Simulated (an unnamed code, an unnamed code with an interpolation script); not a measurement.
**PbI2 (P6_3mc): what limits a Wannier interpolation of GW**

Aim: vary the Wannier model and the GW settings for PbI2 (P6_3mc) and see what the interpolated bands lose.

Main program and level: unnamed code; maximally localised Wannier functions, LDA, plane waves, PAW; PAW set soft_1.

## 1. The starting structure

Symmetry: P6_3mc, No. 186, hexagonal system. Conventional cell: a = 4.557 Å, b = 4.557 Å, c = 13.958 Å, α = 90.00°, β = 90.00°, γ = 120.00°. Nearest to Pb lie 6 I at 3.22 Å. Nearest to I lie 3 Pb at 3.22 Å. Nearest to I lie 3 Pb at 3.22 Å. Farther neighbours and most contacts between anions are not listed.

Structure file:

```cif
data_structure
_symmetry_space_group_name_H-M 'P 1'
_symmetry_Int_Tables_number 1
_cell_length_a 4.5570
_cell_length_b 4.5570
_cell_length_c 13.9580
_cell_angle_alpha 90.000
_cell_angle_beta 90.000
_cell_angle_gamma 120.000
_cell_volume 251.02
loop_
_atom_site_label
_atom_site_type_symbol
_atom_site_fract_x
_atom_site_fract_y
_atom_site_fract_z
_atom_site_occupancy
Pb1 Pb 0.33333 0.66667 0.00000 1
Pb2 Pb 0.66667 0.33333 0.50000 1
I3 I 0.33333 0.66667 0.36700 1
I4 I 0.66667 0.33333 0.86700 1
I5 I 0.00000 0.00000 0.63300 1
I6 I 0.00000 0.00000 0.13300 1
```

The cell and positions come from the Crystallography Open Database and are kept as given unless a step says otherwise. This is not the form that PbI2 usually takes at ambient conditions. Spin-orbit coupling is left out unless a step names it.

## 2. Wannier model on 12×12×4

Localised functions give a small Hamiltonian that interpolates between mesh points at no cost.

File input.yaml:

```yaml
crystal:
  lattice:
    - [4.557, 0.0, 0.0]
    - [-2.2785, 3.946477765, 0.0]
    - [0.0, 0.0, 13.958]
  atoms:
    - { symbol: Pb, position: [0.3333333333, 0.6666666667, 0.0] }
    - { symbol: Pb, position: [0.6666666667, 0.3333333333, 0.5] }
    - { symbol: I, position: [0.3333333333, 0.6666666667, 0.367] }
    - { symbol: I, position: [0.6666666667, 0.3333333333, 0.867] }
    - { symbol: I, position: [0.0, 0.0, 0.633] }
    - { symbol: I, position: [0.0, 0.0, 0.133] }
kpoints:
  mp_grid: { grid: [6, 6, 2] }
hamiltonian:
  xc: lda
  pseudopotentials: { kind: paw, paw: { folder: soft_1 }, xc_functional: pbe }
scf:
  occupations: { method: fixed }
  n_extra_bands: 133
output:
  wannier:
    kmesh: [12, 12, 4]
    projections: [{ species: I, l: p, shell: 5 }, { species: Pb, l: p, shell: 6 }]
    minimise: true
    write_hr: true
    seedname: w
    conv_tol: 1.0e-06
    max_iter: 20000
    stability_check: false
    disentanglement:
      window: [1.47, 11.09]
      frozen_window: [1.47, 8.09]
      conv_tol: 1.0e-08
```

Started as:

```bash
$ dft run input.yaml --threads 3 --pin off --max-ram 92160MiB --backend cuda --events-out ev --progress --plain --runs-dir out --devices 1 --max-vram 13GiB
```

Numbers of over 12 decimals in the logs are rounded to 6 here.

Log:

```text
scf.n_extra_bands = 133 over 48 filled bands (N_el = 96.0): the run solves 181 bands
GPUs: using 1 of 1 available (devices: 1).
Engine: dft, x86_64-unknown-linux-gnu
Pseudopotentials: kind: paw
Pseudopotential: Pb, paw, valence charge 14, recommended cutoff 420 eV (normal), soft_1/Pb.paw
Pseudopotential: I, paw, valence charge 17, recommended cutoff 420 eV (normal), soft_1/I.paw
Functional definition: SPW92
  exchange = slater_x
  correlation = pw_c
device memory: the entry about to start is reckoned to put 5.5 GiB on a device that reports 16.8 GiB free (of which the cap on the GPU budget leaves the run 13.0 GiB)
GPU FFT provider: cuFFT
GPU libraries: cuBLAS 13.8.2, cuFFT 12.4.0, cuSOLVER 12.3.4
Crystal: 6 atoms, lattice volume = 251.022 Å³
Basis set: ecut = 420 eV, 4937 PW (Γ)
Bands: 181, of which v1, the nominal top of the filled ones, is band 48 counted from 1 (47 counted from 0)
Symmetry: 12 space group operations
Space group: P63mc (ITA 186), of the structure as read, at distance tolerance 6.3e-5 Å
k-points: 14 of 72
Non-local potential: Pb, projectors of the file, l = 0: 2, l = 1: 2, l = 2: 2, l = 3: 1
Non-local potential: I, projectors of the file, l = 0: 2, l = 1: 2, l = 2: 2, l = 3: 1
PAW form: soft (Blöchl's): semilocal exchange-correlation on the pseudo side does not see the compensation charge
PAW frozen core: Pb, regenerated for the run's functional, and the local potential with it (the file was generated under x = pbe(κ = 0.804, μ = 0.219515), c = pbe(β = 0.066725))
PAW frozen core: I, regenerated for the run's functional, and the local potential with it (the file was generated under x = pbe(κ = 0.804, μ = 0.219515), c = pbe(β = 0.066725))
PAW one-centre angular grid: Pb, 590 points (default); XC on 64 Gauss nodes
PAW one-centre angular grid: I, 590 points (default); XC on 64 Gauss nodes
Initial density: superposition of atomic densities (chi_scale 0.1, normalization cell, long waves kept (reshape's long-wave potential 0.06 eV rms))
Initial wavefunctions: pseudopotential atomic-orbital guess
GPU buffer pool allocated for 98304 grid points (all kernels)
GPU transforms: local potential and band sums: pruned to the plane-wave sphere, on 30×32×96
Functional: x = slater, c = lda
SCF iter   1: F=—  HF=-52635.618907 eV  |F-HF|=—  |Δ(HF+E_count)|=         —  Δρ=1.15e-2  dr2=5.57e-1  ethr=3.10e-3  ⟨swp⟩=5.0  Hψ=8699  notcnv=0  defer=1825
preconditioner: auto → Resta (q_TF=auto, 2.324 Å⁻¹)  ε∞=1.4  [insulator: Δε(μ)=1.963 eV  Ē_g=29.103 eV  n_scr=52 (ndim 8)  ℏωp=17.5 eV  f_vac=0.092  ε∞_Penn≈1.4]
SCF iter   2: F=—  HF=-52635.522640 eV  |F-HF|=—  |Δ(HF+E_count)|=   9.63e-2  Δρ=5.78e-3  dr2=1.48e-1  ethr=5.81e-4  ⟨swp⟩=2.0  Hψ=2960  notcnv=0  defer=1828
SCF iter   3: F=—  HF=-52635.505859 eV  |F-HF|=—  |Δ(HF+E_count)|=   1.68e-2  Δρ=3.19e-3  dr2=1.98e-2  ethr=1.54e-4  ⟨swp⟩=2.0  Hψ=947  notcnv=0  defer=1831
SCF iter   4: F=—  HF=-52635.509355 eV  |F-HF|=—  |Δ(HF+E_count)|=   3.50e-3  Δρ=8.82e-4  dr2=1.47e-3  ethr=2.07e-5  ⟨swp⟩=2.0  Hψ=2391  notcnv=0  defer=1833
SCF iter   5: F=—  HF=-52635.509764 eV  |F-HF|=—  |Δ(HF+E_count)|=   4.09e-4  Δρ=1.72e-4  dr2=4.85e-5  ethr=1.53e-6  ⟨swp⟩=2.0  Hψ=1183  notcnv=0  defer=1833
SCF iter   6: F=—  HF=-52635.509878 eV  |F-HF|=—  |Δ(HF+E_count)|=   1.14e-4  Δρ=2.49e-5  dr2=2.79e-6  ethr=5.05e-8  ⟨swp⟩=2.7  Hψ=1436  notcnv=0  defer=1833
SCF iter   7: F=—  HF=-52635.509877 eV  |F-HF|=—  |Δ(HF+E_count)|=   3.30e-7  Δρ=8.74e-6  dr2=4.55e-7  ethr=2.90e-9  ⟨swp⟩=2.5  Hψ=1342  notcnv=0  defer=1833
SCF iter   8: F=-52635.509877 eV  HF=-52635.509877 eV  |F-HF|=1.37e-8  |Δ(HF+E_count)|=   5.98e-8  Δρ=3.04e-6  dr2=1.88e-8  ethr=1.04e-10  ⟨swp⟩=15.8  Hψ=26066  notcnv=0
SCF 1 converged in 8 iterations: F = -52635.509877 eV  dr2 = 1.88e-8
[...]
NSCF: frozen V_eff on 14 k-points
[...]
NSCF: frozen V_eff on 60 k-points
the Wannier pass solved 60 of the 576 points of its mesh, and has the states at the others by symmetry: states obtained by the crystal's operations at points that were solved too leave a residual of 4.91e-13 eV (read by the count's bands and the next), within 4.76e-6 eV
SCF converged after 8 iterations
Free energy (F): -52635.509877 eV
Harris-Foulkes:  -52635.509877 eV  (|F-HF|=1.37e-8)
Internal energy: -52635.509877 eV  (E = F + TS)
E sigma→0 (E₀):  -52635.509877 eV
Fermi energy:    4.958920 eV
--- Per-component energies (eV) ---
  E_band       = -1759.252827
  E_kinetic    = 1221.845233
  E_local      = -11652.861367  (includes V_loc(G=0)·N_el)
  E_nonlocal   = 1102.402040
  E_hartree    = 5075.301369
  E_xc         = -839.438794
  E_vxc        = -723.323291  (∫ρ·V_xc dr)
  E_paw        = -38680.076819  (= ΣΔE_a)
  E_vpaw       = -1857.902961  (= ΣTr[D̂ρ^β])
  E_aug_tail   = -0.009816  (compensation charges beyond the density's cutoff)
  E_ewald      = -8865.641237
  E_core_change = 2.969514  (= ΣΔE_core)
  E_smearing   = -0.000000  (= −TS)
  E_closure    = -0.000000  (closes the sum)
  Σ components = -52635.509877   (vs F -52635.509877, Δ=0.00e0)
--- Band table (eV; the first three rows and the last of 14) ---
  k-point 0: bands = [... 44 lower, 4.2173, 4.2212, 4.2212, 4.9589, 6.9943, 7.2451, 8.0497, 8.0497, ... 129 higher]
  k-point 1: bands = [... 44 lower, 4.1531, 4.1531, 4.6668, 4.6668, 7.1205, 7.1205, 8.0986, 8.0986, ... 129 higher]
  k-point 2: bands = [... 44 lower, 4.2786, 4.3378, 4.6215, 4.7855, 7.4713, 7.7714, 8.1701, 8.2778, ... 129 higher]
  k-point 13: bands = [... 44 lower, 3.7871, 3.7871, 4.5513, 4.5513, 8.5733, 8.5733, 8.6325, 8.6325, ... 129 higher]
Wannier search: line search 1 of at most 20000: gauge-dependent spread (as the search counts it) 0.9179909 Å², largest recent change 2.8e-1 Å² against conv_tol 1.0e-6 Å², 0 stops escaped
```

Run time: 60 s. Hardware: 1 × NVIDIA H100 80GB HBM3 (shared by 6 runs) with 3 threads of AMD EPYC 7R13 (Zen 3), shared host; peak memory 3.3 GiB.

Reading the cycles: dr2 is the Hartree energy of the density residual (eV), the measure of convergence; HF is the Harris–Foulkes estimate of the energy, which meets the free energy F at convergence.

This step gave:

```yaml
gauge_invariant_spread: 53.29 Å²
diagonal_spread: 0.03771 Å²
off_diagonal_spread: 0.6261 Å²
total_spread: 53.96 Å²
least_projectability: 0.6426
localisation_steps: 44
disentanglement_steps: 77
r_m_s_interpolation_error: 4.95e-5 eV
r_m_s_error_near_the_gap: 5.55e-5 eV
```

Near the gap the model misses directly solved bands by 0.1 meV r.m.s. and by 1 meV at most in the window tested. This tests the starting bands, not the corrections carried with them.

## 3. G0W0: 6×6×2 mesh, 1047 empty bands, screening to 150 eV, PAW set soft_1 files

Now the one-shot GW correction: screening in the RPA, then the self-energy of the levels asked for.

This step: G0W0 on LDA, plane waves, PAW; PAW set soft_1.

input.yaml, the sections that differ from step 2:

```yaml
scf:
  occupations: { method: fixed }
gw:
  n_empty_bands: 1047
  ecut_chi: 150.0
  qp_bands: [v12, c6]
  screening: { model: contour_deformation }
# crystal, kpoints, hamiltonian: as in step 2
# output: removed
```

Log:

```text
GPUs: using 1 of 1 available (devices: 1).
[...]
GPU FFT provider: cuFFT
GPU libraries: cuBLAS 13.8.2, cuFFT 12.4.0, cuSOLVER 12.3.4
Crystal: 6 atoms, lattice volume = 251.022 Å³
Basis set: ecut = 420 eV, 4937 PW (Γ)
Bands: 58, of which v1, the nominal top of the filled ones, is band 48 counted from 1 (47 counted from 0)
[... 1 set-up line as in the run before ...]
[...]
k-points: 14 of 72
[...]
0    44      4.0321   -17.3535     1.8120   -14.8258  0.7435     3.3047     3.3164  root
[...]
13    51      8.6325    -8.9367    -3.7789   -13.2157  0.7735     9.1371     9.1326  root
    13    52      8.6325    -8.9367    -3.7789   -13.2157  0.7735     9.1371     9.1326  root
    13    53      9.2282    -9.4604    -3.9865   -13.9914  0.7598     9.7795     9.7727  root
    13    54      9.2282    -9.4604    -3.9865   -13.9914  0.7598     9.7795     9.7727  root
[key lines of the parts left out:]
SCF converged after 7 iterations
Free energy (F): -52635.509877 eV
Fermi energy:    4.958950 eV
```

Elapsed: 24 min, on 1 × NVIDIA H100 80GB HBM3 (shared by 6 runs) with 3 threads; peak memory 3.6 GiB; 38 min of CPU time.

The G0W0 gap on the mesh is 3.110 eV.

## 4. G0W0: 3×3×1 mesh, 1047 empty bands, screening to 150 eV, PAW set soft_1 files

input.yaml, as its differences from that of step 3:

```diff
@@ -13,3 +13,3 @@
 kpoints:
-  mp_grid: { grid: [6, 6, 2] }
+  mp_grid: { grid: [3, 3, 1] }
 hamiltonian:
```

Log:

```text
GPUs: using 1 of 1 available (devices: 1).
[...]
GPU FFT provider: cuFFT
GPU libraries: cuBLAS 13.8.2, cuFFT 12.4.0, cuSOLVER 12.3.4
Crystal: 6 atoms, lattice volume = 251.022 Å³
Basis set: ecut = 420 eV, 4937 PW (Γ)
Bands: 58, of which v1, the nominal top of the filled ones, is band 48 counted from 1 (47 counted from 0)
[... 1 set-up line as in the run before ...]
[...]
k-points: 3 of 9
[...]
0    44      4.0405   -17.5198     1.9666   -14.8253  0.7406     3.2998     3.3127  root
[...]
2    51      8.4754    -8.3141    -3.8320   -12.6165  0.7729     8.9500     8.9459  root
     2    52      9.1332    -9.7059    -4.0533   -14.2727  0.7577     9.6528     9.6467  root
     2    53      9.3059    -9.6604    -4.0642   -14.2493  0.7547     9.8371     9.8306  root
     2    54      9.3059    -9.6604    -4.0642   -14.2493  0.7547     9.8371     9.8306  root
[key lines of the parts left out:]
SCF converged after 8 iterations
Free energy (F): -52635.458975 eV
Fermi energy:    4.960647 eV
```

Elapsed: 75 s, on 1 × NVIDIA H100 80GB HBM3 (shared by 6 runs) with 3 threads; peak memory 1.9 GiB.

The G0W0 gap on the mesh is 3.095 eV.

## 5. G0W0: 6×6×2 mesh, 486 empty bands, screening to 90 eV, PAW set soft_1 files

input.yaml, as its differences from that of step 4:

```diff
@@ -13,3 +13,3 @@
 kpoints:
-  mp_grid: { grid: [3, 3, 1] }
+  mp_grid: { grid: [6, 6, 2] }
 hamiltonian:
@@ -20,4 +20,4 @@
 gw:
-  n_empty_bands: 1047
-  ecut_chi: 150.0
+  n_empty_bands: 486
+  ecut_chi: 90
   qp_bands: [v12, c6]
```

Log:

```text
GPUs: using 1 of 1 available (devices: 1).
[...]
GPU FFT provider: cuFFT
GPU libraries: cuBLAS 13.8.2, cuFFT 12.4.0, cuSOLVER 12.3.4
Crystal: 6 atoms, lattice volume = 251.022 Å³
Basis set: ecut = 420 eV, 4937 PW (Γ)
Bands: 58, of which v1, the nominal top of the filled ones, is band 48 counted from 1 (47 counted from 0)
[... 1 set-up line as in the run before ...]
[...]
k-points: 14 of 72
[...]
0    44      4.0321   -17.3535     2.0014   -14.8258  0.7445     3.4997     3.5058  root
[...]
13    51      8.6325    -8.9367    -3.6037   -13.2157  0.7744     9.3163     9.3078  root
    13    52      8.6325    -8.9367    -3.6037   -13.2157  0.7744     9.3163     9.3078  root
    13    53      9.2282    -9.4604    -3.8013   -13.9914  0.7607     9.9707     9.9579  root
    13    54      9.2282    -9.4604    -3.8013   -13.9914  0.7607     9.9707     9.9579  root
[key lines of the parts left out:]
SCF converged after 7 iterations
Free energy (F): -52635.509877 eV
Fermi energy:    4.958950 eV
```

Wall time 8.2 min (1 × NVIDIA H100 80GB HBM3 (shared by 6 runs) with 3 threads); peak memory 2.2 GiB.

The G0W0 gap on the mesh is 3.014 eV.

## 6. Interpolated results

Times are wall times on 1 × NVIDIA H100 80GB HBM3 (shared by 6 runs) with 3 threads of AMD EPYC 7R13 (Zen 3), shared host, good to a factor of about two.

```csv
GW mesh,empty bands,cutoff (eV),frequency,gap on mesh (eV),gap over zone (eV),direct gap (eV),valence width (eV),GW time
6×6×2,1047,150,contour deformation,3.110,3.110,3.110,3.346,24 min
3×3×1,1047,150,contour deformation,3.095,3.101,3.101,3.365,75 s
6×6×2,486,90,contour deformation,3.014,3.014,3.014,3.474,8.2 min
```

## 7. Results

* 6×6×2 mesh, 1047 empty bands, screening to 150 eV, PAW set soft_1 files: 3.11 eV
* 3×3×1 mesh, 1047 empty bands, screening to 150 eV, PAW set soft_1 files: 3.10 eV
* 6×6×2 mesh, 486 empty bands, screening to 90 eV, PAW set soft_1 files: 3.01 eV

The largest change, −0.10 eV in the gap over the zone, comes with 6×6×2 mesh, 486 empty bands, screening to 90 eV, PAW set soft_1 files. The first run is a reference, not a converged one, and where a row moves several settings no single cause can be named. Rows on another GW mesh add that mesh's corrections to the bands of the one model. With 3×3×1 mesh, 1047 empty bands, screening to 150 eV, PAW set soft_1 files the gap over the zone moves by −0.01 eV and that on the mesh by −0.02 eV. With 6×6×2 mesh, 486 empty bands, screening to 90 eV, PAW set soft_1 files the gap over the zone moves by −0.10 eV and that on the mesh by −0.10 eV. Gaps over the zone and on the mesh differ where an edge lies off the mesh, or where a GW run starts from another density: the starting gap over the zone is 2.035 eV, on the GW meshes it is 2.035 eV and 2.030 eV. Where an edge is built on 6p states of lead, bismuth or thallium, scalar-relativistic gaps usually stand too wide, by a few tenths to over one eV. The many-body steps are scalar-relativistic: spin-orbit coupling is not in them.

[Paths, hosts, dates, memory and timing lines, banners, echoed tables and standing remarks are left out of the program output.]

[Logs are printed without paths, hosts, clocks, repeated set-up lines and the standing remarks that a program may print on its own settings, such as how far it seeks lower states.]

[Runs of the session that timed out or met a known fault of the program may be left out.]

[Hosts, paths, dates, database ids (printed as entryN), source tags and the programs' standing remarks are cut or masked in the printed files.]
